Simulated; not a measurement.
# Charge state +1 of V_Sr in SrO (Fm-3m), part 2 of 2

One charge state (+1) of a vacancy in SrO (Fm-3m), run in a cell of 24 host atoms with 1 Sr taken out.

Plane-wave PAW DFT, r2SCAN; relaxation and single points of a defect supercell at fixed charge in a uniform background.

So far: Set-up; Geometry, r2SCAN.

## 3. Single point on the relaxed structure

Level of this step: plane-wave PAW DFT, r2SCAN; single point of a charged defect supercell on the structure relaxed with r2SCAN; PAW set soft_1.

Defect states can disperse in a cell of this size, so the energy is taken again at a 2×2×2 shifted mesh, on the relaxed structure. This run also reports how far each state near the gap is spread, and the spin density at the nuclei.

The sampling is now a 2×2×2 shifted mesh.

qp1_M1.point/input.yaml

```yaml
crystal:
  checkpoint: "../qp1_M1.relax.run"
  host: checkpoint
total_charge: 1
basis:
  ecutwfc: 500
  xc_grid: 2
hamiltonian:
  xc: r2scan
  pseudopotentials: { kind: paw, paw: { folder: soft_1 } }
kpoints:
  mp_grid: { grid: [2, 2, 2], shift: [0.5, 0.5, 0.5] }
magnetization:
  spin_polarized: true
  initial_magnetization: 1
  spin_locking: { lock_magnetization: hard }
scf:
  occupations: { method: fermi_dirac, width: 0.01 }
  max_iter: 100
output:
  forces: true
  eigenvalues: true
  charged_corrections:
    epsilon: 3.86
    static_epsilon: 21.43
    defect_position: [0.75, 0.25, 0.5]
  eigenstates: { localisation: true }
  populations: true
  efg: {}
checkpoint:
  read: "../qp1_M1.relax.run"
  write: "../qp1_M1.point.run"
  compress: false
  write_wavefunctions: false
  write_every: 100000
```

Launch:

```console
$ dft run input.yaml --threads 4 --pin off --max-ram 7536MiB --backend cpu --events-out ev --progress --plain --runs-dir out
```

Numbers of over 12 decimals in the logs are rounded to 6 here.

Log:

```text
[...]
crystal.checkpoint: the structure is that of <dir>, a `relax` run, at its step 9: its result, under r2scan at a charge of 1 e; 23 atoms read, 0 with a starting moment; crystal.structure_sha256 for this input is
Sr: output.efg is read without spin–orbit coupling, which moves field gradients at and beside such atoms by some per cent and up to a factor of two; PAW files take it under magnetization.noncollinear and magnetization.spin_orbit
[...]
Crystal: 23 atoms, lattice volume = 412.229 Å³
Basis set: ecut = 500 eV, 10419 PW (Γ), exchange–correlation on 108×108×160 points (8 copies of the dense FFT grid, shifted against one another)
Bands: 114, of which v1, the nominal top of the filled ones, is band 91 counted from 1 (90 counted from 0)
Symmetry: 1 space group operations
[...]
k-points: 4 of 8 (time reversal used)
[...]
Stability of the state it starts from, as read at its close in the collinear treatment: not read, because the mixer in use, unlike msr1, does not test its closes by its own steps (another_mixer); its run was given moments
Starting moments: Σ|m| = 1 μB on 23 of 23 sites; this step starts from the density that it was given
[...]
SCF iter   1: F=—  HF=-45967.765254 eV  |F-HF|=—  |Δ(HF+E_count)|=         —  Δρ=1.05e-2 (↑2.23e-3 ↓1.05e-2)  dr2=7.04e-1  dr2_τ=1.01e-2  dr2_m=9.86e-2  M=1.000 μB ∫|m|=3.145 μB  β_m=1.20  ethr=3.86e-4  ⟨swp⟩=4.5  Hψ=6609  notcnv=0
[...]
spin=Collinear: Kerker preconditioning applied to the charge; magnetization (m = ρ↑ − ρ↓) channel mixes plain (no charge-response kernel on spin).
SCF iter   2: F=—  HF=-45967.788790 eV  |F-HF|=—  |Δ(HF+E_count)|=   2.35e-2  Δρ=1.71e-2 (↑3.33e-3 ↓1.71e-2)  dr2=2.49e0  dr2_τ=1.65e-2  dr2_m=1.96e-1  M=1.000 μB ∫|m|=3.267 μB  β_m=1.20  ethr=3.86e-4  ⟨swp⟩=2.5  Hψ=1786  notcnv=0  κ⁻¹=1.0e0(r=1)
[...]
SCF iter  32: F=-45967.754398 eV  HF=-45967.754398 eV  |F-HF|=3.20e-9  |Δ(HF+E_count)|=   3.35e-9  Δρ=1.31e-6 (↑1.08e-6 ↓1.31e-6)  dr2=1.34e-8  dr2_τ=1.38e-10  dr2_m=4.88e-10  M=1.000 μB ∫|m|=3.136 μB  ethr=4.21e-11  ⟨swp⟩=3.8  Hψ=2374  notcnv=0
SCF 1 converged in 32 iterations: F = -45967.754398 eV  dr2 = 1.34e-8
[...]
this state was not tested for a lower state beside it, because the mixer in use, unlike msr1, does not test its closes by its own steps (another_mixer; see scf.mixing.algorithm and scf.lower_state_search)
SCF converged after 32 iterations
Magnetization: 1.0000 μB (91.0000 up, 90.0000 down)
Absolute magnetization: 3.1391 μB (∫|ρ↑−ρ↓|, with the PAW one-centre terms)
[...]
Per-site moments (μB) at R_I (Å): [(-0.00106513, 1.047061), (-0.00321222, 1.042862), (-0.00387198, 1.059831), [... 20 left out ...]
Free energy (F): -45967.754398 eV
[...]
Internal energy: -45967.747456 eV  (E = F + TS)
E sigma→0 (E₀):  -45967.750927 eV
Entropy (-TS):   -0.006942 eV (-0.302 meV/atom)
Fermi energy:    6.546842 (↑ 6.452392, ↓ 6.592803) eV
[...]
--- Forces (eV/Å), atoms counted from 1 ---
  atom   1  Sr    -0.02454533     0.04456440     0.00572453
  atom   2  O      0.02731527    -0.01369660    -0.01818903
  [... 1 atom left out ...]
  atom   4  O     -0.13065150     0.03444668     0.00993593
  atom   5  Sr     0.05770430    -0.02518508     0.07111548
  atom   6  O      0.04664400     0.03473856     0.02133672
  [... 3 atoms left out ...]
  atom  10  O     -0.00615019    -0.00707712    -0.04450495
  [... 6 atoms left out ...]
  atom  17  O     -0.05553671    -0.05934482     0.09307614
  atom  18  Sr     0.04432824    -0.02366768     0.00852198
  [... 2 atoms left out ...]
  atom  21  O      0.03565766    -0.13186149     0.01044708
  atom  22  Sr    -0.02448708     0.05759919     0.07164058
  atom  23  O      0.03547223     0.04639041     0.01657860
  max |Σ_I F_I| component: 8.73e-3 eV/Å
--- PAW observables at the nuclei: V_zz in 10²¹ V/m², potentials from the cell's mean, atoms counted from 1 ---
  atom   1  Sr V_zz =    +2.416929   η = 0.3981   by run symmetry: allowed
            electrostatic potential = -5510.133951 V   contact ρ = 414135.088660 e/Å³   contact ρ_s (e/Å³): all electrons -0.046500, valence -0.043769
  [... 4 lines on atoms farther from the defect left out ...]
  atom   4  O  V_zz =   +12.027546   η = 0.0062   by run symmetry: allowed
[...]
atom   5  Sr V_zz =    +2.469363   η = 0.2143   by run symmetry: allowed
[...]
atom   6  O  V_zz =   +11.524057   η = 0.0191   by run symmetry: allowed
[...]
atom  10  O  V_zz =   +11.647091   η = 0.0168   by run symmetry: allowed
[...]
atom  17  O  V_zz =    +7.722571   η = 0.0244   by run symmetry: allowed
[...]
atom  18  Sr V_zz =    +2.407324   η = 0.3941   by run symmetry: allowed
[...]
atom  21  O  V_zz =   +12.106798   η = 0.0062   by run symmetry: allowed
[...]
atom  22  Sr V_zz =    +2.450154   η = 0.2298   by run symmetry: allowed
[...]
atom  23  O  V_zz =   +11.594446   η = 0.0189   by run symmetry: allowed
[...]
--- Charged-cell corrections in eV (Makov–Payne, q = +1.000 e, ε = 3.860 of the electrons, 21.430 with the ions) ---
[...]
E_corr1          = +0.698536  (monopole, q²α_M/2εL)
  F Makov-Payne    = n/a  (the rows are of the electrons' constant alone; dft place-levels tells what screens the charge)
[...]
--- Band table (eV; the first three rows and the last of 8) ---
[...]
[... further k-points left out ...]
--- Löwdin populations: 23 sites ---
  site symbol       q [e]    m [muB]
     0     Sr      8.3092    -0.0017
     1      O      7.3071    -0.0044
  [... 1 atom left out ...]
     3      O      7.1266    -0.4362
     4     Sr      8.3100    -0.0054
     5      O      7.1191     0.4497
  [... 3 atoms left out ...]
     9      O      7.1201     0.4491
  [... 6 atoms left out ...]
    16      O      7.1889     0.3371
    17     Sr      8.3092    -0.0017
  [... 2 atoms left out ...]
    20      O      7.1248    -0.4391
    21     Sr      8.3100    -0.0054
    22      O      7.1175     0.4521
  spilling = 0.016009 (of n_electrons = 181.000000)
```

It took 86 s on 4 threads of Arm Neoverse V1, shared host; peak memory 1.7 GiB.

Under r2SCAN at a 2×2×2 shifted mesh the largest force component on this structure is 0.13 eV/Å, so it isn't at rest in these settings.

States next to the filling edge at the first k-point, on the run's own zero (eigenstates.tsv). The participation number counts the atoms that a state is spread over, of 23; bands count from 0.

| spin | band | energy (eV) | occupation | participation | largest share on | share |
| --- | --- | --- | --- | --- | --- | --- |
| down | 84 | 6.122 | 1.00 | 12.7 | O17 | 0.13 |
| down | 85 | 6.166 | 1.00 | 8.0 | O12 | 0.21 |
| down | 86 | 6.332 | 1.00 | 7.3 | O15 | 0.23 |
| down | 87 | 6.362 | 1.00 | 10.5 | O6 | 0.14 |
| down | 88 | 6.395 | 1.00 | 5.9 | O15 | 0.24 |
| down | 89 | 6.583 | 0.73 | 5.3 | O17 | 0.34 |
| down | 90 | 6.671 | 0.00 | 5.6 | O10 | 0.34 |
| down | 91 | 6.728 | 0.00 | 3.1 | O23 | 0.40 |
| down | 92 | 11.158 | 0.00 | 20.0 | Sr1 | 0.07 |
| down | 93 | 11.716 | 0.00 | 21.7 | Sr13 | 0.06 |
| down | 94 | 11.780 | 0.00 | 21.9 | O10 | 0.06 |
| up | 85 | 6.026 | 1.00 | 9.1 | O19 | 0.16 |
| up | 86 | 6.056 | 1.00 | 10.6 | O19 | 0.16 |
| up | 87 | 6.205 | 1.00 | 4.9 | O15 | 0.32 |
| up | 88 | 6.267 | 1.00 | 8.7 | O15 | 0.18 |
| up | 89 | 6.327 | 1.00 | 5.0 | O15 | 0.29 |
| up | 90 | 6.333 | 1.00 | 9.3 | O12 | 0.17 |
| up | 91 | 6.705 | 0.00 | 3.0 | O21 | 0.40 |
| up | 92 | 11.163 | 0.00 | 20.0 | Sr1 | 0.07 |
| up | 93 | 11.680 | 0.00 | 22.2 | Sr13 | 0.06 |
| up | 94 | 11.737 | 0.00 | 21.8 | Sr5 | 0.06 |
| up | 95 | 11.858 | 0.00 | 18.3 | Sr13 | 0.08 |

Valence electrons by atom (Löwdin), nearest atoms first, with the excess over far atoms of the same element, which can also hold differences between inequivalent host sites (the log counts sites from 0):

| atom | distance from the centre (Å) | electrons | excess |
| --- | --- | --- | --- |
| O23 | 2.77 | 7.118 | -0.210 |
| O6 | 2.78 | 7.119 | -0.208 |
| O21 | 2.79 | 7.125 | -0.202 |
| O4 | 2.80 | 7.127 | -0.201 |
| O10 | 2.82 | 7.120 | -0.207 |
| O17 | 2.85 | 7.189 | -0.138 |
| Sr18 | 3.59 | 8.309 | 0.009 |
| Sr5 | 3.60 | 8.310 | 0.010 |

The largest moments in the atoms' spheres: O23 0.42, O6 0.42, O10 0.41, O21 -0.40, O4 -0.40, O17 0.31 μB.

## 4. Outcome

```yaml
charge: +1
total_moment: 1.00 μB, locked in the input
energy_gained_in_the_first_finished_relaxation_of_this_state_as_set_up: 0.92 eV, from the randomly displaced start
largest_displacement_from_the_ideal_sites: 0.26 Å
atoms_nearest_to_the_centre: O 2.77, O 2.78, O 2.79, O 2.80, O 2.82, O 2.85 Å
states_at_the_filling_edge: filled in part
largest_moment_in_an_atom_s_sphere: 0.42 μB on O23; 4 others come within a tenth of that
```

At charge +1 the cell relaxes by 0.92 eV from its start (a figure that depends in part on that start) in its first finished relaxation; after the last one (r2SCAN) atoms stand up to 0.26 Å from the ideal sites. The energy fell by 0.922 eV from the randomly displaced start; against the sites as typed, O17 ends farthest off, by 0.26 Å, once the mean shift is taken out. Under r2SCAN at a 2×2×2 shifted mesh, some levels at the filling edge are filled in part, under a smearing of 0.01 eV. Limits: the images are only 7.3 Å apart; r2SCAN makes the gap too small and tends to spread out bound carriers; force components of up to 0.13 eV/Å remain in a run at the final settings.

[Logs are printed without paths, hosts, clocks, repeated set-up lines and the standing remarks that a program may print on its own settings, such as how far it seeks lower states.]

[Hosts, paths, dates, database ids (printed as entryN), source tags and the programs' standing remarks are cut or masked in the printed files.]

[A defect's name tells the site on which it was built; relaxed atoms can leave that site.]

[For some hosts the program warned that the k-mesh of the response run may be too coarse for force constants and the static dielectric constant; such warnings are not shown here.]
